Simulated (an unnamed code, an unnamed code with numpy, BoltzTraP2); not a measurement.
**CuI (Marshite): band edges, effective masses and transport**

Aim: where do the bands of CuI (Marshite) have their extrema, how heavy are electrons and holes, and what Seebeck coefficient follows?

Calculated with the unnamed code; DFT LDA, scalar-relativistic, plane waves, PAW.

This is a report of a sequence of runs, with most program output left out.

The database entry behind the starting cell differs from later determinations by our own check (about 0.15 % long (mineral sample)), so it need not match the best structure at ambient conditions.

### 1. Starting point

The structure is cubic, space group F-43m (No. 216). The conventional cell has a = 6.063 Å, b = 6.063 Å, c = 6.063 Å, α = 90.00°, β = 90.00°, γ = 90.00°. Nearest to Cu lie 4 I at 2.63 Å. I has 4 Cu at 2.63 Å nearest. Farther neighbours and most contacts between anions are not listed.

### 2. A first look on a coarse mesh

A coarse mesh with broad smearing shows cheaply whether there is a gap and how far the cell is from rest, and whether the moments survive. The later settings follow from it.

Contents of input.yaml:

```yaml
crystal:
  lattice:
    - [0.0, 3.0315, 3.0315]
    - [3.0315, 0.0, 3.0315]
    - [3.0315, 3.0315, 0.0]
  atoms:
    - { symbol: Cu, position: [0.75, 0.75, 0.75], spin: 1.0 }
    - { symbol: I, position: [0.0, 0.0, 0.0] }
kpoints:
  mp_grid: { grid: [6, 6, 6] }
hamiltonian:
  xc: lda
scf:
  occupations: { method: gaussian, width: 0.1 }
  lower_state_search: "off"
output:
  forces: true
  stress: true
  eigenvalues: true
  populations: true
magnetization:
  spin_polarized: true
```

Launch:

```
> dft run input.yaml --threads 2 --pin off --max-ram 5120MiB --backend cpu --events-out ev --progress --plain --runs-dir out
```

Wall time 1.2 s (2 threads of AMD EPYC 9R45, shared host); peak memory 0.39 GiB; 2.2 s of CPU time.

Numbers from this step:

| Quantity | Value |
| --- | --- |
| free energy | -13911.7145 eV |
| pressure | -4.404 GPa |
| energy per atom | -6955.8572 eV |
| volume per atom | 27.86 Å³ |
| gap by spin | 0.9366, 0.9366 eV |
| VBM k | 0, 0, 0 |
| CBM k | 0, 0, 0 |
| gap on the ground-state mesh | 0.9366 eV |
| direct gap on the ground-state mesh | 0.9366 eV |

The cell starts stretched (-4.4 GPa), and the mesh shows a gap of 0.94 eV.

### 3. Relaxing the structure

Gaps and masses hang on the geometry, which is therefore relaxed at this level first.

Contents of input.yaml:

```yaml
crystal:
  lattice:
    - [0.0, 3.0315, 3.0315]
    - [3.0315, 0.0, 3.0315]
    - [3.0315, 3.0315, 0.0]
  atoms:
    - { symbol: Cu, position: [0.75, 0.75, 0.75] }
    - { symbol: I, position: [0.0, 0.0, 0.0] }
kpoints:
  mp_grid: { grid: [8, 8, 8] }
hamiltonian:
  xc: lda
scf:
  occupations: { method: gaussian, width: 0.02 }
output:
  forces: true
  stress: true
  eigenvalues: true
relax:
  adjacent_minimum: "off"
  f_tol: 0.005
  max_steps: 80
  cell: { stress_tol: 0.05 }
```

Run time: 2.8 s. Hardware: 2 threads; peak memory 0.43 GiB.

Relaxation path:

```csv
step,energy less that of the first step (eV),largest force component (eV/Å),pressure (GPa),volume (Å³)
1,0.0000,0.0000,-4.42,55.72
2,-0.0837,0.0000,0.30,50.10
3,-0.0838,0.0000,-0.07,50.42
4,-0.0838,0.0000,0.00,50.36
5*,-0.0821,0.0000,0.00,50.36
```

Relaxation steps marked * repeat the geometry before them on a plane-wave basis chosen anew for their cell, so energy and pressure can jump there.

The run keeps the 24 symmetry operations that it works with, so distortions that break them were not tested.

```csv
"conventional cell, symmetrised",before,after,change
a (Å),6.063,5.862,-3.3 %
b (Å),6.063,5.862,-3.3 %
c (Å),6.063,5.862,-3.3 %
volume (Å³/atom),27.86,25.18,-9.6 %
```

Final coordinates:

```xyz
2
Lattice="0.0000 2.9310 2.9310 2.9310 0.0000 2.9310 2.9310 2.9310 0.0000" Properties=species:S:1:pos:R:3 pbc="T T T"
Cu    4.3966    4.3966    4.3966
I     0.0000    0.0000    0.0000
```

Numbers from this step:

| Quantity | Value |
| --- | --- |
| free energy | -13911.7993 eV |
| pressure | -0.003634 GPa |
| energy per atom | -6955.8997 eV |
| volume per atom | 25.18 Å³ |
| gap on the ground-state mesh | 1.220 eV |
| direct gap on the ground-state mesh | 1.220 eV |

The relaxation ends with a pressure of 0.00 GPa.

### 4. Relaxing the structure

This relaxation starts from the cell in which the run before ended, with a plane-wave basis chosen for that cell.

input.yaml, the sections that differ from step 3:

```yaml
crystal:
  lattice:
    - [0.0, 2.9310411512, 2.9310411512]
    - [2.9310411512, 0.0, 2.9310411512]
    - [2.9310411512, 2.9310411512, 0.0]
  atoms:
    - { symbol: Cu, position: [0.75, 0.75, 0.75] }
    - { symbol: I, position: [0.0, 0.0, 0.0] }
output:
  forces: true
  stress: true
  eigenvalues: true
  write_density: true
  write_potential: true
  elf: true
  volumetric_format: npy
# kpoints, hamiltonian, scf, relax: as in step 3
```

It took 1.2 s on 2 threads; peak memory 0.43 GiB.

Little changed from the start: no atom moved by 0.005 Å and no cell edge by 0.1 %.

This step gave:

| Quantity | Value |
| --- | --- |
| pressure | -0.003635 GPa |

### 5. Tighter thresholds

The runs that follow take small differences, which need a base closer to rest than an ordinary relaxation gives.

input.yaml, the sections that differ from step 4:

```yaml
scf:
  occupations: { method: fixed }
output:
  forces: true
  stress: true
  eigenvalues: true
relax:
  adjacent_minimum: "off"
  f_tol: 0.001
  max_steps: 60
  cell: { stress_tol: 0.01 }
# crystal, kpoints, hamiltonian: as in step 4
```

Run time: 1.2 s. Hardware: 2 threads; peak memory 0.41 GiB.

Little changed from the start: no atom moved by 0.005 Å and no cell edge by 0.1 %.

Numbers from this step:

| Item | Value |
| --- | --- |
| pressure | -0.003640 GPa |

### 6. Band mesh and path

A mesh of 20×20×20 points at fixed density shows where the extrema lie and feeds the interpolation.

input.yaml, the sections that differ from step 5:

```yaml
kpoints:
  mp_grid: { grid: [8, 8, 8] }
  band_path:
    path:
      - [[0.0, 0.0, 0.0], [-0.5, -0.5, 0.0], [-0.375, -0.375, 0.25]]
      - [[-0.375, 0.0, 0.375], [0.0, 0.0, 0.0], [0.0, 0.0, 0.5], [-0.5, -0.25, 0.25], [-0.5, -0.5, 0.0]]
    npoints: 8
scf:
  occupations: { method: gaussian, width: 0.01 }
  n_extra_bands: 8
output:
  eigenvalues: true
  boltztrap: { nscf_kmesh: [20, 20, 20] }
checkpoint:
  read: start.run
  write: ck
  compress: false
  write_wavefunctions: false
  write_every: 100000
# crystal, hamiltonian: as in step 5
# relax: removed
```

Run time: 3.8 s. Hardware: 2 threads; peak memory 0.48 GiB.

The electronic bands at the labelled points (eV, zero at the Fermi level of the run; v1 is the highest filled band, c1 the lowest empty one):

```csv
point,v4,v3,v2,v1,c1,c2,c3,c4
Γ,-2.98,-0.61,-0.61,-0.61,0.61,4.15,4.15,4.15
halfway,-2.93,-2.00,-1.74,-1.74,2.44,2.83,6.33,6.33
X,-2.90,-2.88,-2.53,-2.53,1.79,2.15,9.12,9.61
halfway,-2.92,-2.90,-2.53,-2.44,2.01,2.68,8.21,8.73
U,-2.95,-2.81,-2.56,-2.21,2.29,4.12,7.13,7.47
jump to K,-2.95,-2.81,-2.56,-2.21,2.29,4.12,7.13,7.47
halfway,-2.95,-2.31,-2.01,-1.10,2.69,4.36,4.90,5.00
Γ,-2.98,-0.61,-0.61,-0.61,0.61,4.15,4.15,4.15
halfway,-2.99,-2.24,-1.08,-1.08,1.70,4.77,4.77,5.00
L,-2.95,-2.89,-1.51,-1.51,1.50,4.73,4.73,6.73
halfway,-2.97,-2.83,-2.29,-1.90,3.02,3.88,5.75,7.00
W,-3.05,-2.88,-2.67,-2.25,3.97,4.22,5.44,5.65
halfway,-3.00,-2.88,-2.61,-2.35,2.56,2.89,7.46,7.54
X,-2.90,-2.88,-2.53,-2.53,1.79,2.15,9.12,9.61
```

On this path the gap is direct, 1.22 eV, with the valence top at Γ and the conduction bottom at Γ.

### 7. Curvature at the band edges

The curvature is taken from levels at small steps around each extremum, in 13 directions and at two step lengths.

input.yaml, the sections that differ from step 6:

```yaml
kpoints:
  mp_grid: { grid: [8, 8, 8] }
output:
  eigenvalues: true
  eigenstates:
    kpoints:
      - [0.0, 0.0, 0.0]
      - [0.0, 0.003731918, 0.003731918]
      - [0.003731918, 0.0, 0.003731918]
      - [0.003731918, 0.003731918, 0.0]
      - [0.002638864, 0.002638864, 0.005277728]
      - [-0.002638864, 0.002638864, 0.0]
      - [0.002638864, 0.005277728, 0.002638864]
      - [-0.002638864, 0.0, 0.002638864]
      [... 151 more points cut here ...]
# crystal, hamiltonian, scf, checkpoint: as in step 6
```

Wall time 2.4 s (2 threads); peak memory 0.43 GiB; 4.6 s of CPU time.

Numbers from this step:

* gap: 1.220 eV
* least direct gap at the extrema: 1.220 eV

Principal masses from central differences at 0.008 and 0.03 1/Å; none where several bands meet, where no mass tensor could be fitted or where the gap at the point is too small for a parabola. Band extrema:

```csv
band,point,k1,k2,k3,valleys in the zone,degeneracy,E - E_VBM (eV),direct gap there (eV),m1 (m_e),m2 (m_e),m3 (m_e),DOS mass of one valley (m_e),conductivity mass (m_e),non-parabolicity (1/eV)
conduction,Γ,0,0,0,1,1,1.22,1.22,0.137,0.137,0.137,0.137,0.137,-
conduction,L,0,0,-0.5,4,1,2.115,3.01,0.204,0.204,2.75,0.485,0.294,-
valence,Γ,0,0,0,1,3,0,1.22,-,-,-,-,-,-
```

Cartesian directions of the cell. Directional masses, by row:

```csv
band,point,branch from the edge,offset from the edge (eV),m along 100 (m_e),m along 010 (m_e),m along 001 (m_e),m along 110 (m_e),m along 101 (m_e),m along 011 (m_e),m along 111 (m_e)
conduction,Γ,1,0,0.137,0.137,0.137,0.137,0.137,0.137,0.137
conduction,L,1,0,0.294,0.294,0.294,0.532,0.204,0.204,0.227
valence,Γ,1,0,0.568,0.568,0.568,2.79,2.79,2.79,1.24
valence,Γ,2,0,0.568,0.568,0.568,0.576,0.576,0.576,1.24
valence,Γ,3,0,0.184,0.184,0.184,0.147,0.147,0.147,0.138
```

The band alignment (eV, zero at the valence-band maximum):

```csv
,energy (eV)
conduction Γ,1.22
conduction L,2.12
valence Γ,0.00
valence Γ,0.00
valence Γ,0.00
```

The refined gap is 1.220 eV, within a few meV of the value on the ground-state mesh. The valence top is threefold here, which spin–orbit coupling would split.

### 8. Boltzmann transport at constant relaxation time

Boltzmann transport with one relaxation time: doping only moves the chemical potential, and τ drops out of the Seebeck and Hall coefficients.

This step: DFT LDA, scalar-relativistic, plane waves, PAW (unnamed code with numpy post-processing).

Numbers from this step:

- hole density-of-states mass at 300 K: 1.79 m_e, all valleys
- electron density-of-states mass at 300 K: 0.145 m_e, all valleys; rough where light
- gap used: 1.220 eV

Rigid bands, constant relaxation time; rows that the mesh does not resolve are left out; x, y and z agree. Transport, by row, the first 40 of 46 rows:

```csv
T (K),"doping (cm^-3, + holes)",mu - E_VBM (eV),S x (uV/K),sigma/tau x (1/(Ω m s)),kappa_e/tau x (W/(m K s)),S² sigma/tau x (W/(m K² s)),"R_H, B along z (cm³/C)",Lorenz number (1e-8 V²/K²),conductivity mass (m_e),minority/majority carriers,mean S with tau ~ 1/DOS (uV/K)
300,-1.00e21,2.232,-40,6.93e19,5.22e14,1.11e11,-0.00488,2.51,0.407,1.90e-39,3.5
300,-3.00e20,1.933,-15.1,2.56e19,1.88e14,5.82e9,-0.0194,2.45,0.331,6.70e-34,2.2
300,-1.00e20,1.638,-25.6,1.17e19,8.46e13,7.64e9,-0.0615,2.41,0.241,1.80e-28,-5.6
300,-3.00e19,1.434,-48.2,4.46e18,3.13e13,1.04e10,-0.208,2.34,0.19,1.60e-24,-20.1
300,-1.00e19,1.326,-91.2,1.69e18,1.10e13,1.41e10,-0.626,2.17,0.167,3.10e-22,-57.8
300,-1.00e18,1.218,-247,1.84e17,1.04e12,1.12e10,-6.26,1.89,0.153,2.10e-19,-198.8
300,-1.00e17,1.153,-440.2,1.86e16,1.02e11,3.60e9,-62.6,1.83,0.152,2.50e-17,-388.7
300,1.00e17,0.1654,780,4.26e15,2.29e10,2.59e9,61.7,1.79,0.662,2.60e-17,726.9
300,1.00e18,0.1058,581.6,4.26e16,2.29e11,1.44e10,6.17,1.79,0.662,2.60e-19,528.7
300,3.00e18,0.0771,487.2,1.28e17,6.87e11,3.03e10,2.05,1.79,0.662,2.90e-20,434.7
300,1.00e19,0.045,384.1,4.26e17,2.30e12,6.29e10,0.613,1.8,0.661,2.50e-21,333.1
300,3.00e19,0.014,291.3,1.28e18,6.94e12,1.09e11,0.202,1.81,0.659,2.50e-22,244.1
300,1.00e20,-0.026,193.3,4.29e18,2.39e13,1.60e11,0.0588,1.86,0.657,1.60e-23,155.1
300,3.00e20,-0.0787,113.2,1.27e19,7.77e13,1.63e11,0.0188,2.04,0.665,6.90e-25,82.9
300,1.00e21,-0.1838,55.5,3.94e19,2.72e14,1.21e11,0.0053,2.3,0.716,3.60e-27,32.9
600,-1.00e21,2.215,-72.1,6.89e19,1.10e15,3.58e11,-0.00486,2.66,0.409,4.60e-20,27.3
600,-3.00e20,1.923,-35.3,2.54e19,4.01e14,3.17e10,-0.0194,2.63,0.333,4.30e-17,7.2
600,-1.00e20,1.629,-51,1.15e19,1.61e14,2.99e10,-0.0619,2.34,0.245,3.80e-14,-11.5
600,-3.00e19,1.42,-94.1,4.29e18,5.56e13,3.80e10,-0.21,2.16,0.197,7.20e-12,-47.5
600,-1.00e19,1.302,-158.6,1.59e18,1.89e13,3.99e10,-0.63,1.98,0.178,2.10e-10,-108.6
600,-3.00e18,1.215,-248.4,4.98e17,5.62e12,3.07e10,-2.1,1.88,0.17,3.80e-9,-194.8
600,-1.00e18,1.15,-338.6,1.68e17,1.86e12,1.93e10,-6.31,1.84,0.167,4.00e-8,-283.5
600,-1.00e17,1.028,-534.9,1.70e16,1.86e11,4.85e9,-63.1,1.83,0.166,4.30e-6,-479
600,1.00e17,0.3887,864.3,4.14e15,4.39e10,3.09e9,56.9,1.77,0.68,4.30e-6,815.5
600,1.00e18,0.2696,666,4.14e16,4.37e11,1.84e10,5.69,1.76,0.68,4.30e-8,619.1
600,3.00e18,0.2126,571.4,1.24e17,1.31e12,4.06e10,1.9,1.76,0.68,4.80e-9,524.6
600,1.00e19,0.1497,467.9,4.14e17,4.38e12,9.06e10,0.568,1.76,0.681,4.30e-10,421.3
600,3.00e19,0.0911,373.9,1.24e18,1.32e13,1.73e11,0.189,1.77,0.681,4.60e-11,327.9
600,1.00e20,0.0225,272.5,4.12e18,4.46e13,3.06e11,0.0561,1.81,0.684,3.60e-12,228.2
600,3.00e20,-0.052,184.7,1.22e19,1.38e14,4.15e11,0.0183,1.89,0.695,2.90e-13,143.3
600,1.00e21,-0.1714,104,3.84e19,4.82e14,4.15e11,0.00526,2.09,0.734,8.60e-15,67.8
900,-3.00e20,1.899,-64.6,2.52e19,6.85e14,1.05e11,-0.0194,3.02,0.335,2.70e-11,9
900,-1.00e20,1.613,-77.9,1.12e19,2.36e14,6.77e10,-0.0625,2.36,0.253,3.30e-9,-22
900,-3.00e19,1.396,-134.2,4.07e18,7.60e13,7.33e10,-0.212,2.08,0.208,1.80e-7,-75.2
900,-1.00e19,1.263,-208.7,1.48e18,2.57e13,6.43e10,-0.637,1.93,0.191,3.00e-6,-148.7
900,-3.00e18,1.15,-304,4.58e17,7.72e12,4.24e10,-2.12,1.87,0.184,4.30e-5,-243
900,-1.00e18,1.059,-395.9,1.54e17,2.61e12,2.42e10,-6.37,1.88,0.183,4.10e-4,-334.6
900,-1.00e17,0.881,-572.2,1.63e16,7.29e11,5.34e9,-59.9,4.97,-,0.039,-527.8
900,1.00e17,0.6303,673.2,4.76e15,1.66e12,2.16e9,11.5,38.7,-,0.04,-591.4
900,1.00e18,0.4547,714.8,3.96e16,8.19e11,2.03e10,5.43,2.3,0.711,4.30e-4,554.6
```

Mean of the diagonal. The Seebeck coefficient by p-type doping:

```csv
p-type doping (cm^-3),300 K (μV/K),600 K (μV/K),900 K (μV/K)
1.0e17,780,864,673
1.0e18,582,666,715
3.0e18,487,571,623
1.0e19,384,468,520
3.0e19,291,374,425
1.0e20,193,272,323
3.0e20,113,185,233
1.0e21,55.5,104,143
```

Table of density of states by energy, zero at the valence-band maximum; read off at these points:

```csv
energy (eV),density of states (states/eV/cell)
-1.5,3.65
-1.4,3.30
-1.3,2.95
-1.2,2.74
-1.1,2.62
-1.0,2.50
-0.9,2.40
-0.8,1.64
-0.7,1.34
-0.6,1.09
-0.5,0.873
-0.4,0.753
-0.3,0.584
-0.2,0.44
-0.1,0.298
0.0,0.024
0.1,0
0.2,0
0.3,0
0.4,0
0.5,0
0.6,0
0.7,0
0.8,0
0.9,0
1.0,0
1.1,0
1.2,0
1.3,0.007
1.4,0.00700
1.5,0.017
1.6,0.019
1.7,0.0260
1.8,0.034
1.9,0.0470
2.0,0.047
2.1,0.078
2.2,0.251
2.3,0.417
2.4,0.499
2.5,0.689
2.6,0.742
2.7,0.914
```

The hot, lightly doped rows show conduction by both carriers. Its onset is set by the gap, which a semilocal level does not get right.

Settings: bands on 20×20×20 points, 1607 star functions (5 a point), sums on 120×120×120; no shift of the gap.

(Continued in part 2 of 2.)

[Launcher and loader lines and one remark on files are left out of these logs.]

[Logs are printed without paths, hosts, clocks, repeated set-up lines and the standing remarks that a program may print on its own settings, such as how far it seeks lower states.]

[Hosts, paths, dates, database ids (printed as entryN), source tags and the programs' standing remarks are cut or masked in the printed files.]
